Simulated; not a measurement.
# The (100) face of bcc W (10-atom slab): surface electronic structure, part 3 of 3

Aim: the bands that angle-resolved photoemission would see on the (100) face of bcc W (10-atom slab), and the vacuum level. Spin–orbit coupling is left out of the bands unless a step names it.

What experiments report for this system:
- Band energy, Swanson peak, energy below Fermi level (Ref. 1): 0.37 eV (field emission energy spectroscopy; clean tungsten facet, earlier experiment; literature value; field emission peak position, energy given as positive below Fermi level). Quoted in “Surface States and Resonances in Field Emission from Low Index Facets of Clean Tungsten”, 2001, arxiv:cond-mat/0105500.

DFT, PBE, plane-wave PAW, default files, scalar-relativistic (the session's first sound run).

So far, work function, upper face (eV): step 3 (relaxing the atoms) 4.15; step 4 (layer-resolved bands, DOS and potential) 4.13.

### 5. With PBEsol (continued)

The planar mean, electrostatic potential oscillates, so the rows of the table below give means over windows of 1.54 Å about each position, cut where the curve ends. Its maxima inside the range that stand out by 2 % of the span (Å: eV): 8.8: -11.9, 10.4: -8.62, 11.9: -9.25, 13.6: -9.42, 15.1: -9.41, 16.7: -9.42, 18.3: -9.25, 19.9: -8.62, 21.4: -11.9. Its minima: 8.1: -15.0, 9.5: -15.4, 11.2: -15.1, 12.7: -15.2, 14.3: -15.3, 16.0: -15.3, 17.5: -15.2, 19.0: -15.1, 20.7: -15.4, 22.1: -15.0.

From the Fermi level. The planar mean, electrostatic potential by z; means over each step:

```
z (Å)  planar mean, electrostatic potential (eV)
 0.77                                       4.23
 2.31                                       4.23
 3.85                                       4.22
 5.39                                       4.07
 6.93                                     -0.575
 8.47                                      -13.3
10.01                                      -12.1
11.55                                      -12.3
13.09                                      -12.4
14.63                                      -12.5
16.17                                      -12.5
17.71                                      -12.4
19.25                                      -12.3
20.79                                      -13.1
22.33                                      -10.7
23.87                                       2.83
25.41                                       4.18
26.95                                       4.22
28.49                                       4.23
30.03                                       4.23
```

Levels are drawn here with a half width of 0.15 eV, so heights of A(k,E) don't compare between steps with other widths.

The two runs compared:

```
                      quantity  this run  base run  difference
work function, upper face (eV)    4.2259    4.1281      0.0978
work function, lower face (eV)    4.2259    4.1281      0.0978
```

The two runs differ clearly in the work function, upper face: 4.23 eV against 4.13 eV.

### 6. Other settings: basis.ecutrho_ratio = 6

This step: DFT, PBE, plane-wave PAW, default files, scalar-relativistic; changed: basis.ecutrho_ratio = 6.

Some settings are changed to see whether the read-outs move.

input.yaml reads:

```yaml
crystal:
  lattice:
    - [3.16469, 0.0, 0.0]
    - [0.0, 3.16469, 0.0]
    - [0.0, 0.0, 30.241105]
  atoms:
    - { symbol: W, position: [1.0, 1.0, 0.7319124239] }
    - { symbol: W, position: [0.5, 0.5, 0.6849078347] }
    - { symbol: W, position: [1.0, 1.0, 0.6310362077] }
    - { symbol: W, position: [0.5, 0.5, 0.578486467] }
    - { symbol: W, position: [1.0, 1.0, 0.526162156] }
    - { symbol: W, position: [0.5, 0.5, 0.473837844] }
    - { symbol: W, position: [1.0, 1.0, 0.421513533] }
    - { symbol: W, position: [0.5, 0.5, 0.3689637923] }
    - { symbol: W, position: [1.0, 1.0, 0.3150921653] }
    - { symbol: W, position: [0.5, 0.5, 0.2680875761] }
kpoints:
  mp_grid: { grid: [12, 12, 1] }
scf:
  occupations: { method: fermi_dirac, width: 0.05 }
  n_extra_bands: 11
hamiltonian:
  xc: pbe
  pseudopotentials: { kind: paw }
output:
  forces: true
  write_potential: true
  volumetric_format: []
  dos:
    projected: true
    de: 0.05
    e_range: [-30, 12]
    method: { smearing: { sigma: 0.15, scheme: gaussian } }
basis:
  ecutrho_ratio: 6
```

The run is started by

```
dft run input.yaml --threads 4 --pin off --max-ram 14336MiB --backend cpu --events-out ev --progress --plain --runs-dir out
```

Run time: 16 s. Hardware: 4 threads of Arm Neoverse V1, shared host; peak memory 1.2 GiB.

Numbers from this step:

| Property | Result |
| --- | --- |
| free energy | -103843.2065 eV |
| energy at zero smearing | -103843.1775 eV |
| smearing term TS | 0.05795 eV |
| Fermi energy | 9.887 eV |
| work function, upper face | 4.128 eV |
| work function, lower face | 4.128 eV |

This run's widths, added to any smearing of the DOS itself: Gaussian 0.15 eV, Lorentzian 0.05 eV. Table of intensity by binding energy, zero at the Fermi level; values in % of the maximum within 13 eV:

```
binding energy (eV)  21.2 eV  40.8 eV  1486.7 eV  5414.7 eV  8047.8 eV
               -1.0    0.389    0.468      0.374      0.378      0.386
               -0.5    0.843     1.06      0.798      0.803      0.818
                0.0     24.8     33.6       22.9       22.9       23.2
                0.5     56.7     75.7       52.4       52.1       52.8
                1.0     34.3     39.8       33.5       34.4       35.6
                1.5     60.8     62.9       61.1       62.4       63.8
                2.0     81.3     82.9       82.0       83.8       85.7
                2.5     76.9     82.6       75.8       76.3       77.0
                3.0     96.2     98.8       95.4       95.2       95.3
                3.5     51.9     48.4       52.9       53.5       53.9
                4.0     49.3     54.9       48.9       50.2       51.9
                4.5     56.2     56.0       57.8       60.4       62.9
                5.0     38.4     35.3       40.9       43.8       46.4
                5.5     28.3     25.2       31.2       34.8       38.1
                6.0     17.5     14.7       20.6       24.5       28.0
                6.5     3.24     2.98       4.90       7.35       9.69
                7.0     1.40     1.32       2.71       4.69       6.59
                7.5    0.770    0.746       1.97       3.79       5.54
                8.0    0.384    0.380       1.34       2.81       4.22
                8.5    0.198    0.200      0.942       2.08       3.18
                9.0    0.109    0.109      0.420      0.903       1.37
                9.5   0.0769   0.0775      0.129      0.209      0.285
               10.0   0.0630   0.0637     0.0704     0.0822     0.0936
               10.5   0.0535   0.0543     0.0581     0.0655     0.0727
               11.0   0.0462   0.0470     0.0495     0.0548     0.0601
```

Spectra as before, but with a recipe of its own (widths, and in some runs the light), which changes peak heights and what is resolved: Gaussian 0.15 eV, Lorentzian 0.05 eV plus 0 times the binding energy, unpolarised light, analyser at 90°, emission 45° from the normal, Fermi edge at 20 K; some photon energies differ too.

The two runs compared:

```
                      quantity  this run  base run  difference
work function, upper face (eV)    4.1283    4.1281      2.0e-4
work function, lower face (eV)    4.1283    4.1281      2.0e-4
```

The work function move by 0.00 eV at most against the base run, and the converged energy is the same to the last digits.

### 7. Outcome

| Property | Result |
| --- | --- |
| work function | 4.13 eV |
| W 5d centre of the filled part above −10 eV, from the plotted curve, middle | -3.14 eV |
| W 5d centre of the filled part above −10 eV, from the plotted curve, layer 1 | -2.06 eV |
| W 5d centre of the filled part above −10 eV, from the plotted curve, layer 3 | -3.06 eV |

In words: The Fermi level of the (100) face of bcc W (10-atom slab) lies 4.13 eV below the vacuum. Only the strongest levels a point were stored, too few to count surface states. At 21.2 eV the valence spectrum has its highest listed peaks within 10.8 eV at 0.3 eV (W 5d), 2.1 eV (W 5d), 3.0 eV (W 5d) and 4.5 eV (W 5d). At 1486.7 eV the valence spectrum has its highest listed peaks within 10.8 eV at 0.3 eV (W 5d), 2.1 eV (W 5d), 3.1 eV (W 5d) and 4.5 eV (W 5d). The shell named is the one with most of the intensity, cross sections included, not always the one with most states there. With PBEsol, the work function moves from 4.13 to 4.23 eV. No difference from the measured values is worked out, since they weren't matched one to one with these outputs. Small or evenly spaced maxima in the DOS and spectra can be ripples of the k-mesh or the slab's few quantum-well levels. Spin–orbit coupling is left out, which matters for the heavy atoms here.

[Logs are printed without paths, hosts, clocks, repeated set-up lines and the standing remarks that a program may print on its own settings, such as how far it seeks lower states.]

[Hosts, paths, dates, database ids (printed as entryN), source tags and the programs' standing remarks are cut or masked in the printed files.]

[Maps of the electrostatic potential energy from the program leave out the sawtooth potential of an applied field or a dipole correction, so their vacuum need not be flat; work functions include it.]
